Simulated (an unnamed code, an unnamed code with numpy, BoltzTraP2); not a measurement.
# MgO (Periclase): deformation potentials from strained cells, part 2 of 2

Wanted: volume and shear deformation potentials of MgO (Periclase), with elastic constants from the same runs.

unnamed code; DFT PBEsol, scalar-relativistic, plane waves, PAW.

So far. Step 7 (Strained cell: along z, -0.5 %): The run ends at a pressure of 0.47 GPa.

The database entry behind the starting cell differs from later determinations by our own check (about 0.1 % long), so it need not match the best structure at ambient conditions.

### Step 8. Strained cell: shear along [111], +0.5 %

A shear along [111] gives the trigonal potential and C44.

The cell differs from the one that the last finished run ended in (a 2.974 → 2.997 Å, b 2.974 → 2.997 Å, c 2.982 → 2.997 Å, α 59.9 → 59.3°, β 59.9 → 59.3°, γ 60.2 → 59.3°).

input.yaml

```yaml
crystal:
  lattice:
    - [0.021085, 2.1190425, 2.1190425]
    - [2.1190425, 0.021085, 2.1190425]
    - [2.1190425, 2.1190425, 0.021085]
  atoms:
    - { symbol: Mg, position: [0.0, 0.0, 0.0] }
    - { symbol: O, position: [0.5, 0.5, 0.5] }
kpoints:
  mp_grid: { grid: [8, 8, 8] }
hamiltonian:
  xc: pbesol
scf:
  occupations: { method: gaussian, width: 0.01 }
  n_extra_bands: 8
output:
  forces: true
  stress: true
  eigenvalues: true
  eigenstates: { kpoints: [[0.0, 0.0, 0.0], [0.0, 0.0, 0.0]] }
  write_potential: true
  volumetric_format: npy
```

Launch:

```bash
$ dft run input.yaml --threads 4 --pin off --max-ram 9216MiB --backend cpu --events-out ev --progress --plain --runs-dir out
```

Numbers of over 12 decimals in the logs are rounded to 6 here.

The program printed:

```text
[...]
Crystal: 2 atoms, lattice volume = 18.746 Å³
Basis set: ecut = 420 eV, 339 PW (Γ), exchange–correlation on 48×48×48 points (8 copies of the dense FFT grid, shifted against one another)
Bands: 16, of which v1, the nominal top of the filled ones, is band 8 counted from 1 (7 counted from 0)
Symmetry: 12 space group operations
[...]
k-points: 65 of 512
[...]
k-point 0: bands = [... 4 lower, -9.2051, 7.8961, 8.0102, 8.0102, 12.5689, 23.3429, 23.7733, 23.7733, ... 4 higher]
  k-point 1: bands = [... 4 lower, -9.0329, 7.0271, 7.8060, 7.9035, 13.4899, 21.9660, 23.7596, 24.1172, ... 4 higher]
  k-point 2: bands = [... 4 lower, -8.5859, 5.3096, 7.5680, 7.6586, 14.9181, 20.4093, 24.2858, 24.5467, ... 4 higher]
  k-point 64: bands = [... 4 lower, -7.9018, 3.2608, 7.3833, 7.3833, 15.8019, 20.2671, 24.3434, 24.3434, ... 4 higher]
[key lines of the parts left out:]
SCF converged after 6 iterations
Free energy (F): -2475.868761 eV
Fermi energy:    10.289555 eV
P = ⅓ Tr σ = -0.3076 GPa (-3.076 kbar)
```

It took 0.6 s on 4 threads of Arm Neoverse V2, shared host; peak memory 0.26 GiB.

From the run's Fermi level; bands 1 to 8 are filled. Levels at the listed points:

| k1 | k2 | k3 | band 6 (eV) | band 7 (eV) | band 8 (eV) | band 9 (eV) | band 10 (eV) | band 11 (eV) |
| --- | --- | --- | --- | --- | --- | --- | --- | --- |
| 0 | 0 | 0 | -2.393 | -2.279 | -2.279 | 2.279 | 13.05 | 13.48 |
| 0 | 0 | 0 | -2.393 | -2.279 | -2.279 | 2.279 | 13.05 | 13.48 |

The run ends at a pressure of -0.31 GPa.

### Step 9. Strained cell: shear along [111], -0.5 %

The opposite sign, so that central differences cancel the even orders.

The cell differs from the one that the last finished run ended in (a 2.997 → 2.967 Å, b 2.997 → 2.967 Å, c 2.997 → 2.967 Å, α 59.3 → 60.7°, β 59.3 → 60.7°, γ 59.3 → 60.7°).

input.yaml, the sections that differ from step 8:

```yaml
crystal:
  lattice:
    - [-0.021085, 2.0979575, 2.0979575]
    - [2.0979575, -0.021085, 2.0979575]
    - [2.0979575, 2.0979575, -0.021085]
  atoms:
    - { symbol: Mg, position: [0.0, 0.0, 0.0] }
    - { symbol: O, position: [0.5, 0.5, 0.5] }
# kpoints, hamiltonian, scf, output: as in step 8
```

The program printed:

```text
[...]
Crystal: 2 atoms, lattice volume = 18.746 Å³
Basis set: ecut = 420 eV, 339 PW (Γ), exchange–correlation on 40×40×40 points (8 copies of the dense FFT grid, shifted against one another)
Bands: 16, of which v1, the nominal top of the filled ones, is band 8 counted from 1 (7 counted from 0)
Symmetry: 12 space group operations
[...]
k-points: 65 of 512
[...]
k-point 0: bands = [... 4 lower, -9.2051, 7.9354, 7.9354, 8.0455, 12.5691, 23.4804, 23.4804, 23.9286, ... 4 higher]
  k-point 1: bands = [... 4 lower, -9.0359, 6.9801, 7.8349, 7.9305, 13.4896, 21.8593, 23.8448, 24.2255, ... 4 higher]
  k-point 2: bands = [... 4 lower, -8.5969, 5.2653, 7.6045, 7.6921, 14.9343, 20.3353, 24.3907, 24.6689, ... 4 higher]
  k-point 64: bands = [... 4 lower, -7.8270, 3.3702, 7.2531, 7.2531, 15.6026, 20.5935, 23.9142, 23.9142, ... 4 higher]
[key lines of the parts left out:]
SCF converged after 6 iterations
Free energy (F): -2475.868831 eV
Fermi energy:    10.307329 eV
P = ⅓ Tr σ = -0.3080 GPa (-3.080 kbar)
```

Elapsed: 0.57 s, on 4 threads; peak memory 0.26 GiB; 1.6 s of CPU time.

From the run's Fermi level; bands 1 to 8 are filled. Levels at the listed points:

| k1 | k2 | k3 | band 6 (eV) | band 7 (eV) | band 8 (eV) | band 9 (eV) | band 10 (eV) | band 11 (eV) |
| --- | --- | --- | --- | --- | --- | --- | --- | --- |
| 0 | 0 | 0 | -2.372 | -2.372 | -2.262 | 2.262 | 13.17 | 13.17 |
| 0 | 0 | 0 | -2.372 | -2.372 | -2.262 | 2.262 | 13.17 | 13.17 |

The run ends at a pressure of -0.31 GPa.

### Step 10. Deformation potentials

Levels of different cells share no zero. Differences between bands need none; single edges are taken against the potential at the nuclei and a deep semicore band.

This step: DFT PBEsol, scalar-relativistic, plane waves, PAW (unnamed code with numpy post-processing).

Numbers from this step:

```
bulk modulus                            : 156.1 GPa
conduction volume potential             : -6.088 eV, from the deepest semicore band
valence volume potential                : 3.494 eV, from the deepest semicore band
C11                                     : 289.7 GPa
C12                                     : 89 GPa
C44                                     : 144 GPa
shear deformation potential b           : 0.73 eV (Bir-Pikus, valence band at Γ)
shear deformation potential d           : -4.314 eV (Bir-Pikus, valence band at Γ)
effective acoustic potentials           : 6.09, 6.12 eV, electrons and holes, as the scattering model takes them: the volume part, with a shear part where a uniaxial potential or b and d were obtained; below cubic symmetry the r.m.s. over the strain directions that were run, each counted once
volume deformation potential of the gap : -9.581 eV, dE_gap/dlnV
pressure coefficient of the gap         : 61.4 meV/GPa
```

Central differences at +-0.005; hydro per unit volume strain; trig: xy = yz = xz; mean over a degenerate set; potential at the nuclei: smooth potential under a Gaussian of 0.2 Å, mean over atoms; neither reference gives absolute potentials. Deformation, by row:

| strain | band | point | kx (Å⁻¹) | ky (Å⁻¹) | kz (Å⁻¹) | dE/d(strain), from the electrostatic potential at the nuclei (eV) | the same from the deepest semicore band (eV) | lowest branch less the mean (eV) | highest branch less the mean (eV) |
| --- | --- | --- | --- | --- | --- | --- | --- | --- | --- |
| hydro | conduction | Γ | 0 | 0 | 0 | -7.936 | -6.088 | - | - |
| hydro | valence | Γ | 0 | 0 | 0 | 1.645 | 3.494 | 0 | 0 |
| zz | conduction | Γ | 0 | 0 | 0 | -7.941 | -6.086 | - | - |
| zz | valence | Γ | 0 | 0 | 0 | 1.639 | 3.495 | -0.73 | 1.459 |
| trig | conduction | Γ | 0 | 0 | 0 | -0.017 | -0.019 | - | - |
| trig | valence | Γ | 0 | 0 | 0 | 0.005 | 0.004 | -14.95 | 7.473 |

One per cent more volume, by uniform scaling, moves the gap of 4.60 eV by -96 meV.

### Step 11. Outcome

```yaml
bulk_modulus: 156.1 GPa
conduction_volume_potential: -6.088 eV, from the deepest semicore band
valence_volume_potential: 3.494 eV, from the deepest semicore band
c11: 289.7 GPa
c12: 89 GPa
c44: 144 GPa
shear_deformation_potential_b: 0.73 eV (Bir-Pikus, valence band at Γ)
shear_deformation_potential_d: -4.314 eV (Bir-Pikus, valence band at Γ)
effective_acoustic_potentials: 6.09, 6.12 eV, electrons and holes, as the scattering model takes them: the volume part, with a shear part where a uniaxial potential or b and d were obtained; below cubic symmetry the r.m.s. over the strain directions that were run, each counted once
volume_deformation_potential_of_the_gap: -9.581 eV, dE_gap/dlnV
pressure_coefficient_of_the_gap: 61.4 meV/GPa
```

What this shows: The gap changes by -9.58 eV per unit of uniform volume strain, and by 61 meV per GPa of hydrostatic pressure. Uniform shrinking of the cell opens the gap. Differences between bands need no reference. Shifts of a single edge depend on the reference, and neither one used here is absolute. Without spin–orbit coupling the valence top is threefold; the coupling would split off one band and change the heavy-hole masses. Heavy hole masses rest on level differences of a few meV, which the changing plane-wave count disturbs at this cutoff; they can be off by a quarter.

[Launcher and loader lines and one remark on files are left out of these logs.]

[Logs are printed without paths, hosts, clocks, repeated set-up lines and the standing remarks that a program may print on its own settings, such as how far it seeks lower states.]

[Hosts, paths, dates, database ids (printed as entryN), source tags and the programs' standing remarks are cut or masked in the printed files.]
